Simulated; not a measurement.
# Angle-resolved view of monolayer T-TaS2, part 2 of 2

How far below the vacuum do the levels of monolayer T-TaS2 lie, and where along the normal do they sit? The plain 1×1 cell leaves out the charge-density wave that the real sheet forms.

DFT, PBEsol, plane-wave PAW, default files, scalar-relativistic (the session's first sound run).

So far, work function, upper face (eV): step 2 (relaxing the atoms) 4.89.

## Step 3: Layer-resolved bands, DOS and potential (continued)

Shapes are the site's partial DOS without matrix elements, which overweights lines from ligand s bands. The intensity by emission energy less the core level's binding energy, zero at the Fermi level; read off at these points; values in % of the unpolarised maximum:

```
emission energy less the core level's binding energy (eV)  S K-beta  S K-beta, E along x  S K-beta, E along y  S K-beta, E along z  S L2,3  Ta L-beta5
                                                   -16.50     0.411                0.392                0.392                0.448    1.18        11.2
                                                   -16.00     0.480                0.449                0.449                0.541    1.76        12.9
                                                   -15.50     0.598                0.539                0.539                0.716    3.11        14.9
                                                   -15.00     0.831                0.708                0.708                 1.08    7.64        17.2
                                                   -14.50      1.21                 1.02                 1.02                 1.58    16.6        19.8
                                                   -14.00      1.66                 1.44                 1.44                 2.08    30.4        22.2
                                                   -13.50      2.11                 1.87                 1.87                 2.60    71.4        24.1
                                                   -13.00      2.18                 1.88                 1.88                 2.78    96.8        25.3
                                                   -12.50      1.67                 1.43                 1.43                 2.15    45.9        25.6
                                                   -12.00      1.27                 1.17                 1.17                 1.47    11.7        25.4
                                                   -11.50      1.19                 1.15                 1.15                 1.26    4.58        25.1
                                                   -11.00      1.27                 1.26                 1.26                 1.27    2.53        25.2
                                                   -10.50      1.43                 1.45                 1.45                 1.40    1.62        25.9
                                                   -10.00      1.69                 1.73                 1.73                 1.61    1.14        27.4
                                                    -9.50      2.05                 2.12                 2.12                 1.92   0.857        29.8
                                                    -9.00      2.59                 2.71                 2.71                 2.37   0.675        33.2
                                                    -8.50      3.44                 3.64                 3.64                 3.04   0.557        37.9
                                                    -8.00      4.94                 5.34                 5.34                 4.14   0.487        44.0
                                                    -7.50      8.19                 9.20                 9.20                 6.18   0.480        51.4
                                                    -7.00      16.3                 19.0                 19.0                 10.8   0.750        60.1
                                                    -6.50      29.9                 33.7                 33.7                 22.3    1.95        69.7
                                                    -6.00      46.3                 48.5                 48.5                 41.7    4.00        79.3
                                                    -5.50      67.7                 70.9                 70.9                 61.2    4.75        88.1
                                                    -5.00      80.7                 84.0                 84.0                 74.2    3.74        95.0
                                                    -4.50      85.4                 80.5                 80.5                 95.2    3.90        99.1
                                                    -4.12      97.9                 93.6                 93.6                  107    5.90       100.0
                                                    -4.00      99.7                 97.0                 97.0                  105    6.04        99.8
                                                    -3.92      99.8                 98.2                 98.2                  103    6.01        99.6
                                                    -3.50      87.4                 88.4                 88.4                 85.4    4.36        97.3
                                                    -3.00      84.3                 77.8                 77.8                 97.4    2.94        92.3
                                                    -2.62      88.8                 79.8                 79.8                  107    3.22        87.7
                                                    -2.50      87.1                 78.3                 78.3                  105    2.90        86.2
                                                    -2.00      66.6                 61.5                 61.5                 77.0   0.954        80.0
                                                    -1.50      35.6                 35.3                 35.3                 36.1   0.518        74.1
                                                    -1.00      21.8                 21.0                 21.0                 23.3   0.765        68.3
                                                    -0.50      18.0                 16.0                 16.0                 21.4   0.873        62.1
                                                     0.00      11.0                 9.31                 9.31                 13.1   0.451        55.3
                                                     0.50      5.41                 4.75                 4.75                 6.12   0.108        48.0
                                                     1.00      3.32                 3.05                 3.05                 3.68  0.0793        40.9
```

Window up to 5.1 eV. Shell moments, by row:

| element | shell | occupied states an atom | centre of occupied part (eV) | rms width of occupied part (eV) | centre up to the window's top (eV) | rms width up to the window's top (eV) |
| --- | --- | --- | --- | --- | --- | --- |
| S | 3s | 1.75 | -12.26 | 2.875 | -11.48 | 4.474 |
| S | 3p | 4.365 | -3.877 | 1.707 | -2.51 | 3.149 |
| Ta | 6s | 0.616 | -9.83 | 4.46 | -5.818 | 7.281 |
| Ta | 6p* | 0.3057 | -4.663 | 3.437 | 2.057 | 4.143 |
| Ta | 5d | 3.866 | -4.672 | 3.495 | -0.6192 | 4.3 |

Recipe: projected DOS times atomic cross section and asymmetry factor (unpolarised light, 54.7° from the beam), occupied states only, Fermi edge at 300 K, a Lorentzian width of 0.05 eV growing by 0.03 eV per eV of binding energy, and a resolution of 0.45 eV. Each atom is damped by exp[−depth/(λ cos θ)], θ = 0° from the normal, λ from the universal curve. The files freeze Ta 4f, so the spectra stop above those lines. Curves are cut 10 eV under the photon energy, above any shell that the free atom's threshold puts out of reach, or at the lower edge of the window: 11.2 eV at 21.2 eV, 16.6 eV at 40.8 eV, 16.6 eV at 150 eV, 16.6 eV at 1486.7 eV and 16.6 eV at 9251.7 eV. A star in tables and legends marks shells that hold the states left over by the projection (1.2 % of the filled ones), a stand-in for orbitals that the files don't project on. Matrix elements of the solid and inelastic losses aren't modelled, nor non-dipole terms, which matter above 3 keV.

How the area divides among the shells (%):

```
shell  21.2 eV  40.8 eV  150 eV  1486.7 eV  9251.7 eV
 S 3s      0.0     10.4    26.1       32.5       41.8
 S 3p     34.6     16.9    69.5       21.1        5.2
Ta 6s      0.0      0.1     0.4        1.3        6.2
Ta 5d     65.2     72.5     3.9       44.9       46.0
```

Cross sections used, in Mb an electron:

```csv
shell,21.2 eV,40.8 eV,150 eV,1486.7 eV,9251.7 eV
S 3s,-,0.21,0.067,9.8e-4,1.0e-5
S 3p,1.1,0.14,0.071,2.5e-4,5.0e-7
Ta 6s,0.025,0.013,0.0056,2.3e-4,8.5e-6
Ta 5d,5.2,1.4,0.0093,0.0012,1.0e-5
```

Regions along c: top from 10.1 to 14.5 Å, middle from 8.4 to 9.6 Å.

States with weight above 0.08 nearest the zero at K of the zone, within the window kept, -6.9 to 4.5 eV (levels that the program groups as degenerate share a row):

```csv
E (eV),"weight, total","weight, top","weight, middle",spin
-3.65,2.00,0.54,0.58,down
-3.65,2.00,0.54,0.58,up
-3.50,1.00,0.39,0.04,down
-3.50,1.00,0.39,0.04,up
1.30,1.00,0.06,0.60,down
1.30,1.00,0.06,0.60,up
1.65,2.00,0.32,1.02,down
1.65,2.00,0.32,1.02,up
4.41,2.00,0.37,0.83,down
4.41,2.00,0.37,0.83,up
```

States with weight above 0.08 nearest the zero at Γ of the zone, within the window kept, -6.9 to 4.5 eV (levels that the program groups as degenerate share a row):

| E (eV) | weight, total | weight, top | weight, middle | spin |
| --- | --- | --- | --- | --- |
| -3.99 | 2.00 | 0.34 | 0.78 | down |
| -3.99 | 2.00 | 0.34 | 0.78 | up |
| -2.66 | 1.00 | 0.30 | 0.12 | down |
| -2.66 | 1.00 | 0.30 | 0.12 | up |
| -0.76 | 2.00 | 0.75 | 0.08 | down |
| -0.76 | 2.00 | 0.75 | 0.08 | up |
| 0.04 | 2.00 | 0.15 | 1.10 | down |
| 0.04 | 2.00 | 0.15 | 1.10 | up |
| 0.41 | 1.00 | 0.23 | 0.25 | down |
| 0.41 | 1.00 | 0.23 | 0.25 | up |

States with weight above 0.08 nearest the zero at M of the zone, within the window kept, -6.9 to 4.5 eV (levels that the program groups as degenerate share a row):

```csv
E (eV),"weight, total","weight, top","weight, middle",spin
-2.85,1.00,0.30,0.20,down
-2.85,1.00,0.30,0.20,up
-2.01,1.00,0.35,0.08,down
-2.01,1.00,0.35,0.08,up
-1.14,1.00,0.20,0.32,down
-1.14,1.00,0.20,0.32,up
2.46,1.00,0.01,0.84,down
2.46,1.00,0.01,0.84,up
3.03,1.00,0.04,0.69,down
3.03,1.00,0.04,0.69,up
```

The largest force component on a free atom is 0.177 eV/Å. The relaxation held a dispersion term that this run leaves out, so the two needn't agree; the term doesn't enter the levels. The work function differs by 0.16 eV from that of the relaxation's coarser mesh, a measure of the mesh error. The starting moments died away, so the state found is non-magnetic. At the Fermi level the DOS is 1.66 states/eV a cell, and on the broadened curves Ta 5d holds 70 % of the total there.

## Step 4: With spin–orbit coupling

This step: DFT, PBEsol, plane-wave PAW, default files, with spin-orbit coupling.

Spin–orbit coupling splits and shifts levels of heavy atoms, so the bands are solved again with spinors.

The input, input.yaml:

```yaml
crystal:
  lattice:
    - [3.3500000002, 0.0, 0.0]
    - [-1.6750000001, 2.9011851028, 0.0]
    - [0.0, 0.0, 17.93]
  atoms:
    - { symbol: S, position: [0.3333333333, 0.6666666667, 0.5842927454] }
    - { symbol: Ta, position: [0.0, 0.0, 0.5], spin: 0.6, spin_axis: [0, 0, -1] }
    - { symbol: S, position: [0.6666666667, 0.3333333333, 0.4157072546] }
magnetization:
  noncollinear: true
  spin_orbit: true
kpoints:
  mp_grid: { grid: [12, 12, 1] }
  band_path:
    path:
      - [0.3333333333333, 0.3333333333333, 0.0]
      - [0.0, 0.0, 0.0]
      - [0.5, 0.0, 0.0]
      - [0.3333333333333, 0.3333333333333, 0.0]
    npoints: 20
scf:
  occupations: { method: fermi_dirac, width: 0.02 }
  n_extra_bands: 16
hamiltonian:
  xc: pbesol
  pseudopotentials: { kind: paw_fr }
output:
  forces: true
  write_potential: true
  volumetric_format: []
  fatbands: true
```

On the command line:

```sh
dft run input.yaml --threads 4 --pin off --max-ram 10240MiB --backend cpu --events-out ev --progress --plain --runs-dir out
```

Elapsed: 43 s, on 4 threads of AMD EPYC 7R13 (Zen 3), shared host; peak memory 1 GiB; 2.8 min of CPU time.

This step gave:

* free energy: -11601.6203 eV
* energy at zero smearing: -11601.6189 eV
* smearing term TS: 0.002736 eV
* Fermi energy: 0.07814 eV
* symmetry operations: 6
* work function, upper face: 5.051 eV
* work function, lower face: 5.051 eV

Electronic bands along the path, in eV, zero at the Fermi level; # counts the bands kept:

```
  point     #7     #8     #9    #10   #11   #12   #13   #14
      K  -3.45  -3.45   1.27   1.27  1.54  1.54  1.83  1.83
halfway  -2.06  -2.06   0.27   0.27  0.79  0.79  2.38  2.38
      Γ  -0.69  -0.69  -0.03  -0.03  0.06  0.06  0.52  0.52
halfway  -2.00  -2.00  -0.56  -0.56  1.54  1.54  1.76  1.76
      M  -1.99  -1.99  -1.13  -1.13  2.42  2.42  3.09  3.09
halfway  -2.93  -2.93   0.06   0.06  2.16  2.16  2.57  2.57
      K  -3.45  -3.45   1.27   1.27  1.54  1.54  1.83  1.83
```

Side by side:

```csv
quantity,this run,base run,difference
"work function, upper face (eV)",5.0507,5.0497,0.00100
"work function, lower face (eV)",5.0507,5.0497,0.00100
```

The starting moments have collapsed: the run ends non-magnetic.

## Step 5: Summary of results

```json
{
  "work function": "5.05 eV"
}
```

The Fermi level of monolayer T-TaS2 lies 5.05 eV below the vacuum. At 21.2 eV the valence spectrum has its highest listed peaks within 10.8 eV at 0.5 eV (Ta 5d), 2.6 eV (S 3p), 4.0 eV (Ta 5d) and 5.2 eV (Ta 5d). At 1486.7 eV the valence spectrum has its highest listed peaks within 13 eV at 0.5 eV (Ta 5d), 2.6 eV (S 3p), 4.0 eV (Ta 5d) and 5.2 eV (Ta 5d), and the deeper S 3s line at 13.2 eV is higher still. The shell named is the one with most of the intensity, cross sections included, not always the one with most states there. In the main run, from 1486.7 eV towards hard X-rays the S 3s share grows by 9 points, as its cross section falls more slowly with photon energy than those of the shells it gains on. With spin-orbit coupling on, the work function stays within 0.02 eV. This material forms a charge-density wave below an ordering temperature, which the 1×1 cell can't hold. The in-plane lattice is the parent's, not this functional's own. Small or evenly spaced maxima in the DOS and spectra can be ripples of the k-mesh.

[Logs are printed without paths, hosts, clocks, repeated set-up lines and the standing remarks that a program may print on its own settings, such as how far it seeks lower states.]

[Hosts, paths, dates, database ids (printed as entryN), source tags and the programs' standing remarks are cut or masked in the printed files.]

[Maps of the electrostatic potential energy from the program leave out the sawtooth potential of an applied field or a dipole correction, so their vacuum need not be flat; work functions include it.]
